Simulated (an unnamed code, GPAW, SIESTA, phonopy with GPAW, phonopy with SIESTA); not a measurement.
## MgS (Niningerite): zone-centre modes from displaced atoms

Is this structure of MgS (Niningerite) stable at the zone centre, and do the programs agree?

Method: DFT LDA, scalar-relativistic, plane waves, PAW (first level), in the unnamed code.

## 1. Starting point

Symmetry: Fm-3m, No. 225, cubic system. The conventional cell has a = 5.203 Å, b = 5.203 Å, c = 5.203 Å, α = 90.00°, β = 90.00°, γ = 90.00°. Mg has 6 S at 2.60 Å nearest. S has 6 Mg at 2.60 Å nearest. Farther neighbours and most contacts between anions are not listed.

## 2. A probe with smearing

A cheap run with smearing and empty bands tells whether the crystal has a gap, which sets the smearing width and the k meshes later on.

input.yaml reads:

```yaml
crystal:
  lattice:
    - [0.0, 2.60165, 2.60165]
    - [2.60165, 0.0, 2.60165]
    - [2.60165, 2.60165, 0.0]
  atoms:
    - { symbol: Mg, position: [0.0, 0.0, 0.0] }
    - { symbol: S, position: [0.5, 0.5, 0.5] }
kpoints:
  mp_grid: { grid: [6, 6, 6] }
hamiltonian:
  xc: lda
scf:
  occupations: { method: gaussian, width: 0.1 }
output:
  forces: true
  stress: true
  eigenvalues: true
```

Run with:

```bash
dft run input.yaml --threads 4 --pin off --max-ram 9216MiB --backend cpu --events-out ev --progress --plain --runs-dir out
```

Numbers of over 12 decimals in the logs are rounded to 6 here.

The program printed:

```text
Engine: dft, aarch64-unknown-linux-gnu
Pseudopotentials: kind: paw
Pseudopotential: Mg, paw, valence charge 10, recommended cutoff 420 eV (normal), Mg.paw
Pseudopotential: S, paw, valence charge 6, recommended cutoff 420 eV (normal), S.paw
Functional definition: SPW92
  exchange = slater_x
  correlation = pw_c
Crystal: 2 atoms, lattice volume = 35.219 Å³
Basis set: ecut = 420 eV, 701 PW (Γ)
Bands: 12, of which v1, the nominal top of the filled ones, is band 8 counted from 1 (7 counted from 0)
Symmetry: 48 space group operations
Space group: Fm-3m (ITA 225), of the structure as read, at distance tolerance 3.3e-5 Å
k-points: 16 of 216
Non-local potential: Mg, projectors of the file, l = 0: 3, l = 1: 2, l = 2: 1
Non-local potential: S, projectors of the file, l = 0: 2, l = 1: 2, l = 2: 2
PAW form: soft (Blöchl's): semilocal exchange-correlation on the pseudo side does not see the compensation charge
[...]
E_ewald      = -1043.740020
  E_core_change = 0.303677  (= ΣΔE_core)
  E_smearing   = -0.000000  (= −TS)
  E_closure    = 0.000000  (closes the sum)
  Σ components = -2774.159765   (vs F -2774.159765, Δ=0.00e0)
--- Forces (eV/Å), atoms counted from 1 ---
  atom   1  Mg    -0.00000000     0.00000000     0.00000000
  atom   2  S      0.00000000    -0.00000000     0.00000000
  max |Σ_I F_I| component: 3.20e-30 eV/Å
--- Stress (GPa, compression-positive) ---
       -3.252142      -0.000000      -0.000000
       -0.000000      -3.252142      -0.000000
       -0.000000      -0.000000      -3.252142
  P = ⅓ Tr σ = -3.2521 GPa (-32.521 kbar)
--- Band table (eV; the first three rows and the last of 16) ---
  k-point 0: bands = [... 4 lower, -6.4631, 6.1898, 6.1898, 6.1898, 9.6694, 13.9851, 13.9851, 13.9851]
  k-point 1: bands = [... 4 lower, -6.1942, 4.5220, 6.0195, 6.0195, 10.7927, 13.6866, 14.2355, 14.2355]
  k-point 2: bands = [... 4 lower, -5.5433, 2.2874, 5.7257, 5.7257, 10.7860, 13.3410, 13.3410, 15.3234]
  k-point 15: bands = [... 4 lower, -4.7200, 2.3932, 3.5743, 3.9271, 10.4081, 12.2690, 15.1282, 15.8228]
[key lines of the parts left out:]
SCF converged after 6 iterations
Free energy (F): -2774.159765 eV
Fermi energy:    7.468472 eV
```

Wall time 0.5 s (4 threads of Arm Neoverse N1, shared host); peak memory 0.25 GiB; 1.2 s of CPU time.

Numbers from this step:

- pressure: -3.252 GPa
- gap on the k-mesh: 2.557 eV
- volume per atom: 17.61 Å³

A gap of 2.6 eV opens on this mesh, so the crystal is taken as an insulator; the start stands at -3.3 GPa.

## 3. Relaxing the cell and atoms

Harmonic phonons need atoms free of forces, and the cell at zero pressure is wanted, so the reference level first brings cell and atoms to rest.

input.yaml, the sections that differ from step 2:

```yaml
kpoints:
  mp_grid: { grid: [8, 8, 8] }
scf:
  occupations: { method: gaussian, width: 0.02 }
relax:
  adjacent_minimum: "off"
  f_tol: 0.005
  max_steps: 80
  cell: { stress_tol: 0.05 }
# crystal, hamiltonian, output: as in step 2
```

The program printed:

```text
[...]
Crystal: 2 atoms, lattice volume = 35.219 Å³
Basis set: ecut = 420 eV, 701 PW (Γ)
Bands: 12, of which v1, the nominal top of the filled ones, is band 8 counted from 1 (7 counted from 0)
Symmetry: 48 space group operations
[...]
k-points: 29 of 512
[...]
SCF iter   1: F=—  HF=-2774.169185 eV  |F-HF|=—  |Δ(HF+E_count)|=         —  Δρ=6.74e-3  dr2=9.43e-3  ethr=1.77e-3  ⟨swp⟩=7.0  Hψ=2160  notcnv=0
[...]
SCF iter   6: F=-2774.162826 eV  HF=-2774.162826 eV  |F-HF|=1.98e-9  |Δ(HF+E_count)|=   1.51e-9  Δρ=2.14e-6  dr2=2.55e-9  ethr=7.70e-11  ⟨swp⟩=2.0  Hψ=1022  notcnv=0
SCF 1 converged in 6 iterations: F = -2774.162826 eV  dr2 = 2.55e-9
[...]
relax step   1: F+E_penalty+E_count = -2774.16282585 eV  Δ(F+E_penalty+E_count) = +0.000e0 eV  max|allowed force component| = 2.613e-30 eV/Å  Δτ_max = 0.0000 Å  P = -3.278 GPa  Ω = 35.219 Å³  (6 SCF iters, dr2 threshold 1.00e-7 eV, accepted)
[...]
relax step   2: F+E_penalty+E_count = -2774.17824441 eV  Δ(F+E_penalty+E_count) = -1.542e-2 eV  max|allowed force component| = 1.734e-30 eV/Å  Δτ_max = 0.0000 Å  P = -0.549 GPa  Ω = 33.962 Å³  energy of the carried Pulay correction = +7.339e-5 eV  (4 SCF iters, dr2 threshold 2.00e-7 eV, accepted)
[...]
relax step   4: F+E_penalty+E_count = -2774.17856180 eV  Δ(F+E_penalty+E_count) = +8.534e-5 eV  max|allowed force component| = 1.275e-29 eV/Å  Δτ_max = 0.0000 Å  P = +0.038 GPa  Ω = 33.720 Å³  stress off target by 3.81e-2 GPa  SCF on the basis re-selected at this cell (its energy is not comparable with the rows above)  (5 SCF iters)
basis re-selected at this cell: Δ(F+E_penalty+E_count) = +8.534e-5 eV, ΔP = -0.000 GPa vs the last step (what re-selecting the basis moved, of the pressure what is left beyond the Pulay correction that the steps carried, after the strain that the cell walked since its last selection, with what the two solves' SCF thresholds leave and, on support functions, any second-order correction that the steps lacked; it is no m [...]
SCF converged after 5 iterations
Free energy (F): -2774.178562 eV
[...]
Internal energy: -2774.178562 eV  (E = F + TS)
E sigma→0 (E₀):  -2774.178562 eV
Fermi energy:    8.026841 eV
[...]
--- Stress (GPa, compression-positive) ---
        0.038092      -0.000000      -0.000000
       -0.000000       0.038092      -0.000000
       -0.000000      -0.000000       0.038092
  P = ⅓ Tr σ = 0.0381 GPa (0.381 kbar)
--- Band table (eV; the first three rows and the last of 29) ---
  k-point 0: bands = [... 4 lower, -6.2062, 6.7024, 6.7024, 6.7024, 10.5318, 14.4671, 14.4671, 14.4671]
  k-point 1: bands = [... 4 lower, -6.0413, 5.5969, 6.5907, 6.5907, 11.3298, 14.1916, 14.7327, 14.7327]
  k-point 2: bands = [... 4 lower, -5.5921, 3.7355, 6.3490, 6.3490, 11.6266, 14.3831, 14.3831, 15.0780]
  k-point 28: bands = [... 4 lower, -4.2938, 3.2417, 3.2417, 4.1656, 11.9420, 14.5742, 14.5742, 14.7186]
--- Relaxed structure (3 steps of the walk, 3 accepted, 1 SCFs on fresh bases) ---
  F+E_penalty+E_count = -2774.17856180 eV   max|allowed force component| = 1.275e-29 eV/Å   (the final SCF, on the basis selected at the relaxed cell)
  cell:  # Å, volume = 33.7205 Å³
    - [0, 2.564215, 2.564215]
    - [2.564215, 0, 2.564215]
    - [2.564215, 2.564215, 0]
  atoms:
    - { symbol: Mg, position: [0, 0, 0] }
    - { symbol: S, position: [0.500000, 0.500000, 0.500000] }
```

It took 2.4 s on 4 threads; peak memory 0.28 GiB.

The steps of the relaxation:

```csv
step,energy less that of the first step (eV),largest force component (eV/Å),pressure (GPa),volume (Å³)
1,0.0000,0.0000,-3.28,35.22
2,-0.0154,0.0000,-0.55,33.96
3,-0.0158,0.0000,0.04,33.72
4*,-0.0157,0.0000,0.04,33.72
```

Relaxation steps marked * repeat the geometry before them on a plane-wave basis chosen anew for their cell, so energy and pressure can jump there.

The run keeps the 48 symmetry operations that it works with, so distortions that break them were not tested.

```csv
"conventional cell, symmetrised",before,after,change
a (Å),5.203,5.128,-1.4 %
b (Å),5.203,5.128,-1.4 %
c (Å),5.203,5.128,-1.4 %
volume (Å³/atom),17.61,16.86,-4.3 %
```

Final coordinates:

```xyz
2
Lattice="0.0000 2.5642 2.5642 2.5642 0.0000 2.5642 2.5642 2.5642 0.0000" Properties=species:S:1:pos:R:3 pbc="T T T"
Mg    0.0000    0.0000    0.0000
S     2.5642    2.5642    2.5642
```

Worked out from the results:

```
pressure          : 0.03809 GPa
gap on the k-mesh : 2.649 eV
volume per atom   : 16.86 Å³
```

## 4. Tight relaxation

Linear response wants forces and stress near zero, so the relaxation is tightened. Mesh or smearing change with it, which can move the cell a little.

input.yaml, the sections that differ from step 3:

```yaml
crystal:
  lattice:
    - [0.0, 2.5642154057, 2.5642154057]
    - [2.5642154057, 0.0, 2.5642154057]
    - [2.5642154057, 2.5642154057, 0.0]
  atoms:
    - { symbol: Mg, position: [0.0, 0.0, 0.0] }
    - { symbol: S, position: [0.5, 0.5, 0.5] }
scf:
  occupations: { method: fixed }
relax:
  adjacent_minimum: "off"
  f_tol: 0.001
  max_steps: 60
  cell: { stress_tol: 0.01 }
# kpoints, hamiltonian, output: as in step 3
```

The program printed:

```text
[...]
Crystal: 2 atoms, lattice volume = 33.720 Å³
Basis set: ecut = 420 eV, 645 PW (Γ)
Bands: 12, of which v1, the nominal top of the filled ones, is band 8 counted from 1 (7 counted from 0)
Symmetry: 48 space group operations
[...]
k-points: 29 of 512
[...]
SCF iter   1: F=—  HF=-2774.185341 eV  |F-HF|=—  |Δ(HF+E_count)|=         —  Δρ=6.79e-3  dr2=8.46e-3  ethr=1.77e-3  ⟨swp⟩=5.2  Hψ=1871  notcnv=0  defer=46
[...]
SCF iter   6: F=-2774.178562 eV  HF=-2774.178562 eV  |F-HF|=1.24e-8  |Δ(HF+E_count)|=   4.78e-7  Δρ=6.13e-6  dr2=1.52e-8  ethr=6.25e-10  ⟨swp⟩=5.1  Hψ=1795  notcnv=0
SCF 1 converged in 6 iterations: F = -2774.178562 eV  dr2 = 1.52e-8
[...]
relax step   1: F+E_penalty+E_count = -2774.17856180 eV  Δ(F+E_penalty+E_count) = +0.000e0 eV  max|allowed force component| = 1.956e-30 eV/Å  Δτ_max = 0.0000 Å  P = +0.038 GPa  Ω = 33.720 Å³  (6 SCF iters, dr2 threshold 1.00e-7 eV, accepted)
[...]
relax step   2: F+E_penalty+E_count = -2774.17856280 eV  Δ(F+E_penalty+E_count) = -1.004e-6 eV  max|allowed force component| = 1.532e-29 eV/Å  Δτ_max = 0.0000 Å  P = +0.009 GPa  Ω = 33.732 Å³  energy of the carried Pulay correction = -7.411e-7 eV  (3 SCF iters, dr2 threshold 3.61e-9 eV, accepted)
[...]
relax step   3: F+E_penalty+E_count = -2774.17856280 eV  Δ(F+E_penalty+E_count) = +2.728e-12 eV  max|allowed force component| = 1.124e-29 eV/Å  Δτ_max = 0.0000 Å  P = +0.009 GPa  Ω = 33.732 Å³  stress off target by 8.61e-3 GPa  SCF on the basis re-selected at this cell (its energy is not comparable with the rows above)  (5 SCF iters)
[...]
SCF converged after 5 iterations
Free energy (F): -2774.178563 eV
[...]
Internal energy: -2774.178563 eV  (E = F + TS)
E sigma→0 (E₀):  -2774.178563 eV
Fermi energy:    6.698096 eV
[...]
--- Stress (GPa, compression-positive) ---
        0.008612      -0.000000      -0.000000
       -0.000000       0.008612      -0.000000
       -0.000000      -0.000000       0.008612
  P = ⅓ Tr σ = 0.0086 GPa (0.086 kbar)
--- Band table (eV; the first three rows and the last of 29) ---
  k-point 0: bands = [... 4 lower, -6.2083, 6.6981, 6.6981, 6.6981, 10.5246, 14.4632, 14.4632, 14.4632]
  k-point 1: bands = [... 4 lower, -6.0435, 5.5929, 6.5865, 6.5865, 11.3228, 14.1872, 14.7285, 14.7285]
  k-point 2: bands = [... 4 lower, -5.5946, 3.7321, 6.3450, 6.3450, 11.6211, 14.3785, 14.3785, 15.0716]
  k-point 28: bands = [... 4 lower, -4.2973, 3.2389, 3.2389, 4.1623, 11.9363, 14.5694, 14.5694, 14.7130]
--- Relaxed structure (2 steps of the walk, 2 accepted, 1 SCFs on fresh bases) ---
[...]
cell:  # Å, volume = 33.7324 Å³
    - [0, 2.564518, 2.564518]
    - [2.564518, 0, 2.564518]
    - [2.564518, 2.564518, 0]
  atoms:
    - { symbol: Mg, position: [0, 0, 0] }
    - { symbol: S, position: [0.500000, 0.500000, 0.500000] }
```

The job ended after 1.7 s (4 threads; peak memory 0.27 GiB; 4.5 s of CPU time).

Little changed from the start: no atom moved by 0.005 Å and no cell edge by 0.1 %.

Numbers from this step:

```
pressure          : 0.008612 GPa
gap on the k-mesh : 2.648 eV
volume per atom   : 16.87 Å³
```

The pressure is down to 0.009 GPa, small enough for phonons.

## 5. Reference phonons by linear response

Linear response needs no supercell and no finite shift, so it serves as the reference. The response to a field is asked too, for the Born charges and infrared strengths.

input.yaml, the sections that differ from step 4:

```yaml
crystal:
  lattice:
    - [0.0, 2.5645181562, 2.5645181562]
    - [2.5645181562, 0.0, 2.5645181562]
    - [2.5645181562, 2.5645181562, 0.0]
  atoms:
    - { symbol: Mg, position: [0.0, 0.0, 0.0] }
    - { symbol: S, position: [0.5, 0.5, 0.5] }
output:
  eigenvalues: true
phonons:
  method: dfpt
  dielectric: true
  rigid_motions: translations
# kpoints, hamiltonian, scf: as in step 4
# relax: removed
```

The program printed:

```text
[...]
Crystal: 2 atoms, lattice volume = 33.732 Å³
Basis set: ecut = 420 eV, 645 PW (Γ), exchange–correlation on 50×50×50 points (8 copies of the dense FFT grid, shifted against one another)
Bands: 12, of which v1, the nominal top of the filled ones, is band 8 counted from 1 (7 counted from 0)
Symmetry: 48 space group operations
k-points: 59 of 512 (irreducible under 8 space group operations, time reversal used)
[...]
SCF iter   1: F=—  HF=-2774.185236 eV  |F-HF|=—  |Δ(HF+E_count)|=         —  Δρ=6.83e-3  dr2=8.76e-3  ethr=1.77e-3  ⟨swp⟩=5.2  Hψ=3811  notcnv=0  defer=101
[...]
SCF iter   8: F=-2774.178564 eV  HF=-2774.178564 eV  |F-HF|=4.55e-13  |Δ(HF+E_count)|=  1.08e-10  Δρ=2.43e-8  dr2=6.84e-14  ethr=1.00e-12  ⟨swp⟩=7.0  Hψ=3659  notcnv=0
SCF 1 converged in 8 iterations: F = -2774.178564 eV  dr2 = 6.84e-14
[...]
DFPT response loops at Γ: preconditioner auto → none (the input reference at scf.mixing.eps_inf says where Resta's filter doesn't serve); β = 0.50; Broyden in place of MSR1
── the response to a field inside a basis, on 8×8×8 k-points: an SCF that follows is theirs, and a resumed run solves both again ──
Bands: 9, of which v1, the nominal top of the filled ones, is band 8 counted from 1 (7 counted from 0)
k-points: 60 of 512 (irreducible under 12 space group operations)
[...]
Eigensolver: Dense (60 Hₖ)
SCF iter   1: F=—  HF=-2774.177981 eV  |F-HF|=—  |Δ(HF+E_count)|=         —  Δρ=1.20e-4  dr2=7.68e-7  ethr=1.00e-1
[...]
SCF iter   3: F=-2774.177981 eV  HF=-2774.177981 eV  |F-HF|=8.22e-9  |Δ(HF+E_count)|=   1.85e-7  Δρ=7.70e-6  dr2=1.49e-8  ethr=1.04e-9
SCF 1 converged in 3 iterations: F = -2774.177981 eV  dr2 = 1.49e-8
[...]
SCF converged after 8 iterations
Free energy (F): -2774.178564 eV
[...]
Internal energy: -2774.178564 eV  (E = F + TS)
E sigma→0 (E₀):  -2774.178564 eV
Fermi energy:    6.698096 eV
[...]
--- Band table (eV; the first three rows and the last of 59) ---
  k-point 0: bands = [... 4 lower, -6.2083, 6.6981, 6.6981, 6.6981, 10.5246, 14.4632, 14.4632, 14.4632]
  k-point 1: bands = [... 4 lower, -6.0435, 5.5929, 6.5865, 6.5865, 11.3228, 14.1872, 14.7285, 14.7285]
  k-point 2: bands = [... 4 lower, -5.5946, 3.7321, 6.3450, 6.3450, 11.6211, 14.3785, 14.3785, 15.0716]
  k-point 58: bands = [... 4 lower, -4.2973, 3.2389, 3.2389, 4.1623, 11.9363, 14.5694, 14.5694, 14.7130]
--- Phonons (Γ-DFPT): 2 representative perturbations + reference, on 59 of 512 k-points (Σ response iterations 6) ---
  k mesh reduced under 8 symmetry operations, with k and −k counted as one. Each operation leaves every solved perturbation unchanged. A smaller set is not considered because the run solves the response to a homogeneous field
  ASR residual: 2.812e-5 → 0.000e0 eV/Å²; symmetrization residual: 9.752e-7 eV/Å²
  ASR residual per site (eV/Å²): 2.81e-5 8.14e-7
  Γ frequencies (cm⁻¹): 0.00 0.00 0.00 251.91 251.91 251.91
  ε∞ (high-frequency dielectric tensor):
        5.585987    -0.000000    -0.000000
       -0.000000     5.585987     0.000000
       -0.000000     0.000000     5.585987
  ε⁰ (static dielectric tensor: ions relaxed, cell fixed):
       14.341520    -0.000000     0.000000
       -0.000000    14.341520    -0.000000
        0.000000    -0.000000    14.341520
  ε⁰ − ε∞ (ionic part):
        8.755533    -0.000000     0.000000
       -0.000000     8.755533    -0.000000
        0.000000    -0.000000     8.755533
  softest optical mode at Γ: 251.91 cm⁻¹; the repairs (sum rule, projections) moved no ω² at Γ by more than (0.62 cm⁻¹)²
  Born effective charges Z* (e; rows j = field, columns β = displacement):
    site 0:
         2.29468   -0.00000    0.00000
        -0.00000    2.29468    0.00000
         0.00000   -0.00000    2.29468
    site 1:
        -2.29468    0.00000   -0.00000
         0.00000   -2.29468   -0.00000
        -0.00000    0.00000   -2.29468
  Z* charge neutrality: 6.677e-5 e pre-enforcement
  solved inside a basis spanned on kpoints, on 8×8×8 k-points, its susceptibility summed on 12×12×12: ε∞ is read to err by 1.4e-2, Z* by 1.1e-2 e (field_mesh: kpoints solves on kpoints); Z* is corrected for what the basis lacks
  optical modes at Γ without the LO–TO term, one row a degenerate level:
      ω (cm⁻¹)  modes    IR ((D/Å)²/amu)
        251.91      3            26.3621
  optical modes at Γ + LO–TO along q̂ = [1.0000, 0.0000, 0.0000]:
      ω (cm⁻¹)  modes    IR ((D/Å)²/amu)
        251.91      2            17.5747
        403.64      1             8.7874
  optical modes at Γ + LO–TO along q̂ = [0.0000, 1.0000, 0.0000]:
      ω (cm⁻¹)  modes    IR ((D/Å)²/amu)
        251.91      2            17.5747
        403.64      1             8.7874
  optical modes at Γ + LO–TO along q̂ = [0.0000, 0.0000, 1.0000]:
      ω (cm⁻¹)  modes    IR ((D/Å)²/amu)
        251.91      2            17.5747
        403.64      1             8.7874
```

The job ended after 12 s (4 threads; peak memory 0.38 GiB).

Worked out from the results:

```
sum-rule residual before enforcement             : 2.81e-5 eV/Å²
miss of the charge sum rule                      : 6.68e-5 e
estimated error of the dielectric tensor         : 0.01395
estimated error of the Born charges              : 0.01051 e
highest optical zone-centre mode (no LO-TO term) : 251.9 cm⁻¹
lowest optical zone-centre mode                  : 251.9 cm⁻¹
mean high-frequency dielectric constant          : 5.586
largest Born charge in size (third of the trace) : 2.295 e
mean static dielectric constant                  : 14.34
highest mode moved by the LO-TO term             : 403.6 cm⁻¹
```

No LO-TO term; unit eigenvectors of the mass-weighted matrix. The modes at Γ (shares of kinetic energy by element, %):

```csv
mode,frequency (cm⁻¹),symmetry,Mg %,S %
1,0.0,T1u,43,57
2,0.0,T1u,43,57
3,0.0,T1u,43,57
4,251.9,T1u,57,43
5,251.9,T1u,57,43
6,251.9,T1u,57,43
```

Displacements in mode 4 (251.9 cm⁻¹), the largest set to 1:
```
Mg1  0.00  0.00  1.00
S2   0.00  0.00 -0.76
```

Transverse modes. Lines of the infrared spectrum (strongest = 100):

```csv
position (cm⁻¹),label,"IR intensity ((D/Å)²/amu), degenerate modes summed, relative"
252,T1u,100
```

The lowest optical mode at Γ lies at 252 cm⁻¹.

(Continued in part 2 of 3.)

[Host names and launcher messages were left out of these logs when they were recorded.]

[Logs are printed without paths, hosts, clocks, repeated set-up lines and the standing remarks that a program may print on its own settings, such as how far it seeks lower states.]

[Hosts, paths, dates, database ids (printed as entryN), source tags and the programs' standing remarks are cut or masked in the printed files.]
